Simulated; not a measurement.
Computed results, one entry a study.

```cif
data_ir
_symmetry_space_group_name_H-M 'Fm-3m'
_symmetry_Int_Tables_number 225
_cell_length_a 3.8714
_cell_length_b 3.8714
_cell_length_c 3.8714
_cell_angle_alpha 90.000
_cell_angle_beta 90.000
_cell_angle_gamma 90.000
_cell_volume 58.02
loop_
_atom_site_label
_atom_site_type_symbol
_atom_site_symmetry_multiplicity
_atom_site_Wyckoff_symbol
_atom_site_fract_x
_atom_site_fract_y
_atom_site_fract_z
_atom_site_occupancy
Ir1 Ir 4 a 0.00000 0.00000 0.00000 1
_calc_subject 'Ir (Fm-3m): converging λ and the resistivity'
_calc_method 'DFT PBE, scalar-relativistic, plane waves, PAW'
_calc_program 'unnamed code'
_calc_settings_of_one_run 'cutoff 420 eV, 15×15×15 k-mesh, Methfessel-Paxton occupations, smearing width 0.2 eV, 16×16×16 scattering mesh, 3×3×3 q-mesh'
_calc_cost '17 runs, 8.4 min in all on 4 threads of Intel Xeon 6975P-C (Granite Rapids), shared host (the runs of this entry)'
_calc_notes 'No spin–orbit coupling, which matters for Ir. In the run quoted no mode is imaginary at the wavevectors of the 3×3×3 mesh; another run of the session found or stopped at an imaginary mode. Only scattering by harmonic phonons counts; impurities, grain boundaries and thermal expansion are left out.'
_calc_run 'PBE, q 3×3×3, k 15×15×15, scattering 16×16×16 (k mesh 15×15×15)'
_calc_coupling_constant_lambda '0.424'
_calc_log_mean_phonon_energy_omega_log '17.3 meV'
_calc_states_at_the_fermi_level '0.480 states/eV/spin/cell'
_calc_resistivity_at_300_k '5.07 μΩ cm'
_calc_drude_plasma_energy '10.3 eV'
_calc_resistivity_times_mean_free_path '3.76 × 10⁻¹⁶ Ω m²'
_calc_hall_coefficient_at_300_k '4.2 × 10⁻¹¹ m³/C'
_calc_change_between_its_two_finest_scattering_meshes 'λ 6 %, resistivity at 300 K 4 %'
_calc_time_of_that_run '56 s'
```

[Logs are printed without paths, hosts, clocks, repeated set-up lines and the standing remarks that a program may print on its own settings, such as how far it seeks lower states.]

[Hosts, paths, dates, database ids (printed as entryN), source tags and the programs' standing remarks are cut or masked in the printed files.]
